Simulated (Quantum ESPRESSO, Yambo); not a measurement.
Related calculations, starting from MoS2 (P6_3/mmc).

The database entry behind the starting cell differs from later determinations by our own check (about 0.3 % long), so it need not match the best structure at ambient conditions.

Symmetry: P6_3/mmc, No. 194, hexagonal system. Conventional cell: a = 3.169 Å, b = 3.169 Å, c = 12.324 Å, α = 90.00°, β = 90.00°, γ = 120.00°. Mo has 6 S at 2.41 Å nearest. Nearest to S lie 3 Mo at 2.41 Å. Farther neighbours and most contacts between anions are not listed.

```xyz
6
Lattice="3.1690 0.0000 0.0000 -1.5845 2.7444 0.0000 0.0000 0.0000 12.3240" Properties=species:S:1:pos:R:3 pbc="T T T"
Mo    0.0000    1.8296    3.0810
Mo    1.5845    0.9148    9.2430
S     0.0000    1.8296    7.6779
S     1.5845    0.9148    1.5159
S     0.0000    1.8296   10.8081
S     1.5845    0.9148    4.6461
```

The cell and positions come from the Crystallography Open Database and are kept as given unless a step says otherwise.

G0W0 on PBE (6×6×2 mesh, Godby-Needs plasmon pole) with the bands raised and the other setting held. Program: Yambo 5.3.0.

```csv
run,1000 / bands,G0W0 gap (eV)
"473 bands, screening to 122.5 eV",2.114,1.250
"345 bands, screening to 122.5 eV",2.899,1.248
"233 bands, screening to 122.5 eV",4.292,1.246
"81 bands, screening to 122.5 eV",12.35,1.246
"51 bands, screening to 122.5 eV",19.61,1.272
```

Fit the values against 1000 / bands by a straight line and predict the withheld run, 139 bands, screening to 122.5 eV (1000 / bands = 7.194). How good is the prediction?

Least squares: the means are x = 8.252 and y = 1.252 eV; Σ(x − x̄)(y − ȳ) = 0.2592 and Σ(x − x̄)² = 227.7, so the slope is 0.001138.

G0W0: 1.243 +0.00114 x eV, with an r.m.s. residual of 0.006 eV. It predicts 1.251 eV; the run gave 1.240 eV, a miss of −0.011 eV, 34 % of the range of the series. The form is too simple for this series: the cheapest rung is not yet where the law holds.

With all rows in place the slope between neighbours lies between -0.002018 and +0.00363, so the series is no line and its intercept is not to be trusted.

Bands and cutoff are coupled, so one setting never gives the basis limit.

Limits: not at the basis limit; no spin-orbit coupling; coarse k mesh.

Measured cost of this study's runs, whether or not they are used above (PBE, MoS2, 6 atoms, k-mesh 6×6×2, cutoff 72 Ry), on shared hosts:

| program | run | bands | hardware | wall time |
| --- | --- | --- | --- | --- |
| Quantum ESPRESSO's pw.x | SCF | – | 8 MPI ranks of Arm Neoverse V2 | 12 s |
| Quantum ESPRESSO's pw.x | states at fixed density | 473 | 8 MPI ranks of Arm Neoverse V2 | 2.3 min |

Each time is that of one step. Some steps read the files of earlier runs, which need not all be listed here.

[Paths, hosts, dates, memory and timing lines, banners, echoed tables and standing remarks are left out of the program output.]

[Logs are printed without paths, hosts, clocks, repeated set-up lines and the standing remarks that a program may print on its own settings, such as how far it seeks lower states.]

[Runs of the session that timed out or met a known fault of the program may be left out.]

[Hosts, paths, dates, database ids (printed as entryN), source tags and the programs' standing remarks are cut or masked in the printed files.]

[This study's Quantum ESPRESSO runs used version 7.5.]
